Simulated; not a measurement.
# BiAs (model structure): what the settings do to the optical spectrum

How far do the settings move the optical read-outs of BiAs (model structure)? The structure is a model built here, which may or may not match a known phase.

Calculated with an electronic-structure code; DFT, PBE, plane-wave PAW, default files, scalar-relativistic, independent-particle optical response without local fields.

### Step 1. The starting structure

The cell holds 2 atoms: 1 Bi and 1 As. Its edges and angles: a = 4.193 Å, b = 4.193 Å, c = 26.672 Å, α = 90.0°, β = 90.0°, γ = 60.0°. All Sb replaced by Bi in a single layer of SbAs. Vacuum lies along c. The height across the vacuum is the one that the program set for its solve, not the one typed.

Structure file:

```cif
data_structure
_symmetry_space_group_name_H-M 'P 1'
_symmetry_Int_Tables_number 1
_cell_length_a 4.1931
_cell_length_b 4.1931
_cell_length_c 26.6719
_cell_angle_alpha 90.000
_cell_angle_beta 90.000
_cell_angle_gamma 60.000
_cell_volume 406.11
loop_
_atom_site_label
_atom_site_type_symbol
_atom_site_fract_x
_atom_site_fract_y
_atom_site_fract_z
_atom_site_occupancy
Bi1 Bi 0.66667 0.66667 0.35296 1
As2 As 0.00000 0.00000 0.29912 1
```

### Step 2. Relaxation

The structure was built or cut out here, so it is relaxed before any spectrum is computed.

This step: DFT, PBE, plane-wave PAW, default files, scalar-relativistic, relaxation.

File input.yaml:

```yaml
crystal:
  lattice:
    - [4.19306378, 0.0, 0.0]
    - [2.09653189, 3.63129976, 0.0]
    - [0.0, 0.0, 17.39222307]
  atoms:
    - { symbol: Bi, position: [0.66666667, 0.66666667, 0.54128088] }
    - { symbol: As, position: [0.0, 0.0, 0.45871912] }
  periodic: [true, true, false]
kpoints:
  mp_grid: { grid: [7, 7, 1] }
scf:
  occupations: { method: fermi_dirac, width: 0.05 }
hamiltonian:
  xc: pbe
  pseudopotentials: { kind: paw }
output:
  forces: true
  stress: true
relax:
  f_tol: 0.02
  max_steps: 50
  cell: {}
```

Command:

```sh
$ dft run input.yaml --threads 4 --pin off --max-ram 8192MiB --backend cpu --events-out ev --progress --plain --runs-dir out
```

Numbers of over 12 decimals in the logs are rounded to 6 here.

Output:

```text
[...]
--- Relaxed structure (6 steps of the walk, 5 accepted, 1 SCFs on fresh bases) ---
  F+E_penalty+E_count = -17252.48562202 eV   max|allowed force component| = 1.501e-3 eV/Å   (the final SCF, on the basis selected at the relaxed cell)
  cell:  # Å, volume = 369.7670 Å³
    - [4.001032, -1.421318870754934e-17, 0]
    - [2.000516, 3.464996, 0]
    - [0, 0, 26.671865]
  atoms:
    - { symbol: Bi, position: [0.666667, 0.666667, 0.355057] }
    - { symbol: As, position: [0, 1.6961740676972686e-17, 0.297024] }
[key lines of the parts left out:]
SCF converged after 7 iterations
Free energy (F): -17252.485622 eV
Fermi energy:    -4.261103 eV
P = ½ c Tr σ = 0.0047 N/m
```

Wall time 13 s (4 threads of AMD EPYC 9R14 (Zen 4), shared host); peak memory 0.78 GiB.

With the open boundary the program solves in a cell lengthened to 26.7 Å along the normal; volumes below are of that cell.

Relaxation path:

| step | energy less that of the first step (eV) | largest force component (eV/Å) | volume (Å³) |
| --- | --- | --- | --- |
| 1 | 0.0000 | 0.3752 | 406.11 |
| 2 | 0.0162 | 1.2175 | 382.03 |
| 3 | -0.0487 | 0.0798 | 394.31 |
| 4 | -0.0727 | 0.1319 | 383.73 |
| 5 | -0.0862 | 0.0452 | 368.50 |
| 6 | -0.0864 | 0.0013 | 369.77 |
| 7* | -0.0855 | 0.0015 | 369.77 |

Relaxation steps marked * repeat the geometry before them on a plane-wave basis chosen anew for their cell, so energy and pressure can jump there. Relaxation step 2 was tried and not accepted.

The run keeps the 6 symmetry operations that it works with, so distortions that break them were not tested.

| cell as run | before | after | change |
| --- | --- | --- | --- |
| a (Å) | 4.193 | 4.001 | -4.6 % |
| b (Å) | 4.193 | 4.001 | -4.6 % |

The atoms that moved most (Å, along periodic axes as changes of fractional coordinates times the final cell, across vacuum about the mean position):

| atom | dx | dy | dz | length |
| --- | --- | --- | --- | --- |
| Bi1 | 0.000 | 0.000 | 0.056 | 0.056 |
| As2 | 0.000 | 0.000 | -0.056 | 0.056 |

Final coordinates:

```
Bi As
1.0
     4.00103    0.00000    0.00000
     2.00052    3.46500    0.00000
     0.00000    0.00000   26.67187
Bi As
1 1
Direct
  0.66667 0.66667 0.35506
  0.00000 0.00000 0.29702
```

The relaxation ends with a largest force component of 0.0015 eV/Å.

### Step 3. Spectrum

With the density converged, the vertical transitions are summed over the zone.

This step: DFT, PBE, plane-wave PAW, default files, scalar-relativistic, independent-particle optical response without local fields.

File input.yaml:

```yaml
crystal:
  lattice:
    - [4.0010322498, 0.0, 0.0]
    - [2.0005161249, 3.4649955697, 0.0]
    - [0.0, 0.0, 26.6718650939]
  atoms:
    - { symbol: Bi, position: [0.6666666667, 0.6666666667, 0.3550571672] }
    - { symbol: As, position: [0.0, 0.0, 0.2970240805] }
  periodic: [true, true, false]
kpoints:
  mp_grid: { grid: [8, 8, 1] }
scf:
  occupations: { method: fixed }
hamiltonian:
  xc: pbe
  pseudopotentials: { kind: paw }
output:
  optics:
    e_range: [0, 10]
    de: 0.05
    sigma: 0.1
    nscf_kmesh: { grid: [15, 15, 1] }
    bands: { spectra_wanted_up_to: 10 }
```

Output:

```text
[...]
Crystal: 2 atoms, lattice volume = 369.767 Å³
Basis set: ecut = 420 eV, 7289 PW (Γ)
Bands: 19, of which v1, the nominal top of the filled ones, is band 15 counted from 1 (14 counted from 0)
[...]
k-points: 10 of 64 (time reversal used)
[...]
SCF 1 converged in 11 iterations: F = -17252.490427 eV  dr2 = 4.42e-12
[...]
SCF converged after 11 iterations
Free energy (F): -17252.490427 eV
[...]
Fermi energy:    -4.820724 eV
[...]
(head of the table of spectra)
# eps_inf(xx yy zz) = 4.108173 4.108173 2.202911
# eps_inf_bands = all
# eps_inf_summed_bands(xx yy zz) = 4.083196 4.083196 2.177949
# eps_inf_completed(xx yy zz) = 4.108173 4.108173 2.202911
# k_sum = mesh_cells
# eps2_relative_error = 0.0007
# eps_inf_relative_error = 0.0038
# f_sum_n_eff(xx yy zz) = 12.534016 12.534016 12.553007 of n_electrons = 30.000000
# f_sum_n_eff_momentum_only(xx yy zz) = 9.920065 9.920065 9.882297
# n_bands = 48
# n_bands_set_by = photon_energy
# valid_up_to_ev = 15.118029
# evaluated_top_ev = 52.400000
# all_electron_strengths = true
# band_completion = completed
# lanczos_steps = 8
# wanted_up_to_ev = 10.000000
# change_inside_cells = 0.0006 (estimated)
```

The job ended after 21 s (4 threads; peak memory 1.3 GiB).

This step gave:

| Property | Result |
| --- | --- |
| static polarisability along x | 6.597 Å |
| onset (0.5 % absorbance, or the direct gap if higher) | 1.076 eV |
| strongest absorbance peak | 2.322 eV |
| peak absorbance | 18.88 % |
| least direct gap on the mesh | 1.076 eV |
| bands summed | 48 |
| spectra valid up to | 15.12 eV |
| program's estimate of the k-sum error in Im epsilon | 0.07 % |
| electrons in the f-sum | 12.53 |

The absorbance of the free sheet, E ∥ x or y has structure finer than the step of the table below, so its rows give means over 0.25 eV, whole bins alone (the curve runs from 0 to 10 eV). Peaks (eV: height): 2.300: 18.7, 3.400: 18.1, 4.200: 15.0, 7.150: 5.33.

The absorbance of the free sheet, E ∥ x or y by photon energy; means over each step:

photon energy (eV), absorbance of the free sheet, E ∥ x or y (%) and a bar:
```
     0.75        0.0 
     1.00        0.7 #
     1.25        2.6 #####
     1.50        2.6 #####
     1.75        2.9 #####
     2.00        7.0 ############
     2.25       15.6 ###########################
     2.50       15.4 ###########################
     2.75       11.6 ####################
     3.00       11.9 #####################
     3.25       17.1 ##############################
     3.50       16.8 ##############################
     3.75       12.4 ######################
     4.00       11.8 #####################
     4.25       14.0 #########################
     4.50       11.7 #####################
     4.75       10.0 ##################
     5.00        9.0 ################
     5.25        7.6 #############
     5.50        4.4 ########
     5.75        2.4 ####
     6.00        3.6 ######
     6.25        2.9 #####
     6.50        2.1 ####
     6.75        2.3 ####
     7.00        4.0 #######
     7.25        5.1 #########
     7.50        4.3 ########
     7.75        4.6 ########
     8.00        4.1 #######
     8.25        3.1 #####
     8.50        2.8 #####
     8.75        2.8 #####
     9.00        3.1 #####
     9.25        3.7 #######
     9.50        3.6 ######
     9.75        3.9 #######
```

### Step 4. Coarser mesh, 6×6×1

A change of the response mesh tests the sum over the zone.

input.yaml, as its differences from that of step 3:

```diff
@@ -21,3 +21,3 @@
     sigma: 0.1
-    nscf_kmesh: { grid: [15, 15, 1] }
+    nscf_kmesh: { grid: [6, 6, 1] }
     bands: { spectra_wanted_up_to: 10 }
```

Output:

```text
[...]
Crystal: 2 atoms, lattice volume = 369.767 Å³
Basis set: ecut = 420 eV, 7289 PW (Γ)
Bands: 19, of which v1, the nominal top of the filled ones, is band 15 counted from 1 (14 counted from 0)
[...]
k-points: 10 of 64 (time reversal used)
[...]
SCF 1 converged in 11 iterations: F = -17252.490427 eV  dr2 = 4.42e-12
[...]
SCF converged after 11 iterations
Free energy (F): -17252.490427 eV
[...]
Fermi energy:    -4.820724 eV
[...]
(head of the table of spectra)
# eps_inf(xx yy zz) = 4.108363 4.108363 2.203076
# eps_inf_bands = all
# eps_inf_summed_bands(xx yy zz) = 4.083548 4.083548 2.178056
# eps_inf_completed(xx yy zz) = 4.108363 4.108363 2.203076
# k_sum = mesh_cells
# eps2_relative_error = 0.0039
# eps_inf_relative_error = 0.0039
# f_sum_n_eff(xx yy zz) = 12.545483 12.545483 12.557804 of n_electrons = 30.000000
# f_sum_n_eff_momentum_only(xx yy zz) = 9.915866 9.915866 9.884409
# n_bands = 48
# n_bands_set_by = photon_energy
# valid_up_to_ev = 15.128147
# evaluated_top_ev = 52.600000
# all_electron_strengths = true
# band_completion = completed
# lanczos_steps = 8
# wanted_up_to_ev = 10.000000
# change_inside_cells = 0.0012 (estimated)
```

Wall time 8.2 s (4 threads); peak memory 1.1 GiB; 30 s of CPU time.

Read-outs, printed or worked out from the files:

| Property | Result |
| --- | --- |
| peak absorbance | 18.80 % |
| spectra valid up to | 15.13 eV |
| program's estimate of the k-sum error in Im epsilon | 0.39 % |
| electrons in the f-sum | 12.55 |

The absorbance of the free sheet has structure finer than the step of the table below, so its rows give means over 0.25 eV, whole bins alone (the curve runs from 0 to 10 eV). Peaks (eV: height): base run 2.300: 18.7, 3.400: 18.1, 4.200: 15.0, 7.150: 5.33; coarser mesh, 6×6×1 2.300: 18.6, 3.400: 18.1, 4.200: 15.1, 7.150: 5.33.

The runs together. Table of absorbance of the free sheet by photon energy; means over each step:

| photon energy (eV) | base run (%) | coarser mesh, 6×6×1 (%) |
| --- | --- | --- |
| 0.75 | 0.00104 | 0.00132 |
| 1.00 | 0.673 | 0.686 |
| 1.25 | 2.58 | 2.56 |
| 1.50 | 2.62 | 2.63 |
| 1.75 | 2.92 | 2.93 |
| 2.00 | 7.00 | 6.99 |
| 2.25 | 15.6 | 15.5 |
| 2.50 | 15.4 | 15.4 |
| 2.75 | 11.6 | 11.6 |
| 3.00 | 11.9 | 11.9 |
| 3.25 | 17.1 | 17.1 |
| 3.50 | 16.8 | 16.8 |
| 3.75 | 12.4 | 12.4 |
| 4.00 | 11.8 | 11.8 |
| 4.25 | 14.0 | 14.0 |
| 4.50 | 11.7 | 11.7 |
| 4.75 | 9.99 | 9.99 |
| 5.00 | 9.00 | 8.99 |
| 5.25 | 7.60 | 7.61 |
| 5.50 | 4.38 | 4.39 |
| 5.75 | 2.42 | 2.41 |
| 6.00 | 3.57 | 3.57 |
| 6.25 | 2.86 | 2.87 |
| 6.50 | 2.05 | 2.06 |
| 6.75 | 2.30 | 2.31 |
| 7.00 | 4.00 | 4.00 |
| 7.25 | 5.13 | 5.12 |
| 7.50 | 4.28 | 4.28 |
| 7.75 | 4.57 | 4.56 |
| 8.00 | 4.12 | 4.11 |
| 8.25 | 3.08 | 3.09 |
| 8.50 | 2.80 | 2.81 |
| 8.75 | 2.75 | 2.76 |
| 9.00 | 3.12 | 3.12 |
| 9.25 | 3.75 | 3.75 |
| 9.50 | 3.62 | 3.64 |
| 9.75 | 3.93 | 3.92 |

The static polarisability stays at 6.60 Å, the least direct gap stays at 1.08 eV, the onset stays at 1.08 eV and the strongest peak stays at 2.32 eV, in 39 % of the base run's time.

### Step 5. Settings drawn wide

A setting or two is moved away from the usual value to see whether the spectrum cares.

input.yaml, the sections that differ from step 4:

```yaml
kpoints:
  mp_grid: { grid: [8, 8, 1], shift: [0.5, 0.5, 0.0] }
scf:
  occupations: { method: fixed }
  initial_density: { chi_scale: 0.0 }
output:
  optics:
    e_range: [0, 10]
    de: 0.05
    sigma: 0.1
    nscf_kmesh: { grid: [15, 15, 1] }
    bands: { spectra_wanted_up_to: 10 }
# crystal, hamiltonian: as in step 4
```

Output:

```text
[...]
Crystal: 2 atoms, lattice volume = 369.767 Å³
Basis set: ecut = 420 eV, 7289 PW (Γ)
Bands: 19, of which v1, the nominal top of the filled ones, is band 15 counted from 1 (14 counted from 0)
[...]
k-points: 20 of 64 (time reversal used)
[...]
SCF 1 converged in 13 iterations: F = -17252.496795 eV  dr2 = 7.78e-13
[...]
SCF converged after 13 iterations
Free energy (F): -17252.496795 eV
[...]
Fermi energy:    -4.918093 eV
[...]
(head of the table of spectra)
# eps_inf(xx yy zz) = 4.103812 4.104506 2.202091
# eps_inf_bands = all
# eps_inf_summed_bands(xx yy zz) = 4.078490 4.079184 2.176741
# eps_inf_completed(xx yy zz) = 4.103812 4.104506 2.202091
# k_sum = mesh_cells
# eps2_relative_error = 0.0007
# eps_inf_relative_error = 0.0038
# f_sum_n_eff(xx yy zz) = 12.455906 12.455825 12.473280 of n_electrons = 30.000000
# f_sum_n_eff_momentum_only(xx yy zz) = 9.885691 9.885673 9.846276
# n_bands = 47
# n_bands_set_by = photon_energy
# valid_up_to_ev = 14.819124
# evaluated_top_ev = 52.300000
# all_electron_strengths = true
# band_completion = completed
# lanczos_steps = 8
# wanted_up_to_ev = 10.000000
# change_inside_cells = 0.0006 (estimated)
```

Elapsed: 44 s, on 4 threads; peak memory 1.8 GiB.

Numbers from this step:

```
static polarisability along x                         : 6.588 Å
onset (0.5 % absorbance, or the direct gap if higher) : 1.078 eV
strongest absorbance peak                             : 2.323 eV
peak absorbance                                       : 18.88 %
least direct gap on the mesh                          : 1.078 eV
bands summed                                          : 47
spectra valid up to                                   : 14.82 eV
program's estimate of the k-sum error in Im epsilon   : 0.07 %
electrons in the f-sum                                : 12.46
```

The absorbance of the free sheet has structure finer than the step of the table below, so its rows give means over 0.5 eV, whole bins alone (the curve runs from 0 to 10 eV). Peaks (eV: height): base run 2.30: 18.7, 3.40: 18.1, 4.20: 15.0, 7.15: 5.33; settings drawn wide 2.30: 18.7, 3.40: 18.1, 4.20: 15.0, 7.15: 5.35.

The runs together. The absorbance of the free sheet by photon energy; means over each step:

| photon energy (eV) | base run (%) | settings drawn wide (%) |
| --- | --- | --- |
| 0.5 | 0 | 0 |
| 1.0 | 0.960 | 0.944 |
| 1.5 | 2.65 | 2.65 |
| 2.0 | 7.53 | 7.50 |
| 2.5 | 15.3 | 15.3 |
| 3.0 | 12.8 | 12.8 |
| 3.5 | 16.1 | 16.2 |
| 4.0 | 12.4 | 12.4 |
| 4.5 | 11.8 | 11.8 |
| 5.0 | 8.88 | 8.88 |
| 5.5 | 4.62 | 4.63 |
| 6.0 | 3.20 | 3.19 |
| 6.5 | 2.22 | 2.22 |
| 7.0 | 3.91 | 3.90 |
| 7.5 | 4.42 | 4.43 |
| 8.0 | 4.12 | 4.13 |
| 8.5 | 2.82 | 2.82 |
| 9.0 | 3.20 | 3.20 |
| 9.5 | 3.75 | 3.75 |

The static polarisability hardly moves (6.597 to 6.588 Å), the least direct gap stays at 1.08 eV, the onset stays at 1.08 eV and the strongest peak stays at 2.32 eV, at 2.1 times the base run's time.

### Step 6. Another setting tried

In this try the input is made faulty on purpose, to show what that does.

input.yaml, the sections that differ from step 5:

```yaml
kpoints:
  mp_grid: { grid: [8, 8, 1] }
scf:
  occupations: { method: fixed }
  max_iter: 60
output:
  optics:
    e_range: [0, 10]
    de: 0.05
    sigma: 3.0
    nscf_kmesh: { grid: [15, 15, 1] }
    bands: { spectra_wanted_up_to: 10 }
# crystal, hamiltonian: as in step 5
```

Output:

```text
[...]
Crystal: 2 atoms, lattice volume = 369.767 Å³
Basis set: ecut = 420 eV, 7289 PW (Γ)
Bands: 19, of which v1, the nominal top of the filled ones, is band 15 counted from 1 (14 counted from 0)
Symmetry: 6 space group operations
[...]
k-points: 10 of 64 (time reversal used)
[...]
SCF iter   1: F=—  HF=-17252.489417 eV  |F-HF|=—  |Δ(HF+E_count)|=         —  Δρ=8.88e-4  dr2=7.63e-3  ethr=1.77e-3  ⟨swp⟩=7.3  Hψ=963  notcnv=0  defer=19
[...]
SCF iter  11: F=-17252.490427 eV  HF=-17252.490427 eV  |F-HF|=1.09e-11  |Δ(HF+E_count)|=  7.28e-12  Δρ=2.45e-8  dr2=4.42e-12  ethr=1.00e-12  ⟨swp⟩=16.8  Hψ=1154  notcnv=0
SCF 1 converged in 11 iterations: F = -17252.490427 eV  dr2 = 4.42e-12
[...]
NSCF: frozen V_eff on 27 k-points
[...]
output.optics: what the bands over the 110 summed would add to eps1, eps2 and the energy-loss function is held between a lower and an upper bound (4 Lanczos steps). eps1, eps2 and their loss function (loss_summed_bands) are given on every row as the summed bands alone make them. Along an axis, on a row where the two bounds hold the loss function to about 1 % of the greater of itself and 0.5 % of |1/eps|, its cell (loss_completed) is given, with the completed eps1 and eps2 that it is formed of (a cell that is left empty reads nan in the table and null in the record). The two bounds hold it so along every axis on all 201 rows up to 10.000 eV. [rest of the remark cut]
SCF converged after 11 iterations
Free energy (F): -17252.490427 eV
[...]
Internal energy: -17252.490427 eV  (E = F + TS)
E sigma→0 (E₀):  -17252.490427 eV
Fermi energy:    -4.820724 eV
[...]
--- Band table (eV; the first three rows and the last of 10) ---
  k-point 0: bands = [... 11 lower, -12.4635, -5.3483, -4.8207, -4.8207, -3.7444, -1.5804, -1.5804, -0.8312]
  k-point 1: bands = [... 11 lower, -12.5048, -6.1091, -5.2947, -5.1374, -2.9560, -1.8846 (-1.8846°), -1.3109, -0.5862]
  k-point 2: bands = [... 11 lower, -12.7543, -7.3994, -5.7209, -5.3670, -3.4289, -1.3953 (-1.3952°), -0.9696, -0.0390]
  k-point 9: bands = [... 11 lower, -14.2697, -8.2146, -6.9200, -6.4237, -2.8904, -1.4129, -0.9805, 1.8512]
  ° read free of the cell's end (the report's vacuum.weakly_bound_levels)
```

Run time: 43 s. Hardware: 4 threads; peak memory 1.6 GiB.

The column dr2 measures how far the density is from self-consistency, as an energy; F and HF (Harris–Foulkes) agree once it is small.

The run finished. A setting was moved off its sound value on purpose, so it serves as a test and not as the result.

The fault put into the input: lines several electronvolts wide (output.optics.sigma = 3.0).

The cure is to go back to the base run's input.

The static polarisability goes from 6.60 to 6.01 Å, the least direct gap stays at 1.08 eV and the strongest peak, at 2.32 eV before, now lies at 4.64 eV, at 2.0 times the base run's time. The lines are 3 eV wide here and 0.1 eV there, which moves peaks by itself.

The absorbance of the free sheet has structure finer than the step of the table below, so its rows give means over 0.25 eV, whole bins alone (the curve runs from 0 to 10 eV). Peaks (eV: height): sound run 2.300: 18.7, 3.400: 18.1, 4.200: 15.0, 7.150: 5.33; this run 4.650: 10.3.

The runs together. Absorbance of the free sheet against photon energy; means over each step:

| photon energy (eV) | sound run (%) | this run (%) |
| --- | --- | --- |
| 0.25 | 0 | 0.0936 |
| 0.50 | 0 | 0.345 |
| 0.75 | 0.00104 | 0.754 |
| 1.00 | 0.673 | 1.30 |
| 1.25 | 2.58 | 1.97 |
| 1.50 | 2.62 | 2.74 |
| 1.75 | 2.92 | 3.58 |
| 2.00 | 7.00 | 4.45 |
| 2.25 | 15.6 | 5.33 |
| 2.50 | 15.4 | 6.20 |
| 2.75 | 11.6 | 7.03 |
| 3.00 | 11.9 | 7.79 |
| 3.25 | 17.1 | 8.47 |
| 3.50 | 16.8 | 9.05 |
| 3.75 | 12.4 | 9.53 |
| 4.00 | 11.8 | 9.88 |
| 4.25 | 14.0 | 10.1 |
| 4.50 | 11.7 | 10.2 |
| 4.75 | 9.99 | 10.3 |
| 5.00 | 9.00 | 10.2 |
| 5.25 | 7.60 | 9.96 |
| 5.50 | 4.38 | 9.68 |
| 5.75 | 2.42 | 9.34 |
| 6.00 | 3.57 | 8.94 |
| 6.25 | 2.86 | 8.50 |
| 6.50 | 2.05 | 8.03 |
| 6.75 | 2.30 | 7.56 |
| 7.00 | 4.00 | 7.09 |
| 7.25 | 5.13 | 6.63 |
| 7.50 | 4.28 | 6.19 |
| 7.75 | 4.57 | 5.78 |
| 8.00 | 4.12 | 5.40 |
| 8.25 | 3.08 | 5.05 |
| 8.50 | 2.80 | 4.74 |
| 8.75 | 2.75 | 4.46 |
| 9.00 | 3.12 | 4.21 |
| 9.25 | 3.75 | 3.99 |
| 9.50 | 3.62 | 3.80 |
| 9.75 | 3.93 | 3.62 |

(Continued in part 2 of 2.)

[Logs are printed without paths, hosts, clocks, repeated set-up lines and the standing remarks that a program may print on its own settings, such as how far it seeks lower states.]

[Hosts, paths, dates, database ids (printed as entryN), source tags and the programs' standing remarks are cut or masked in the printed files.]
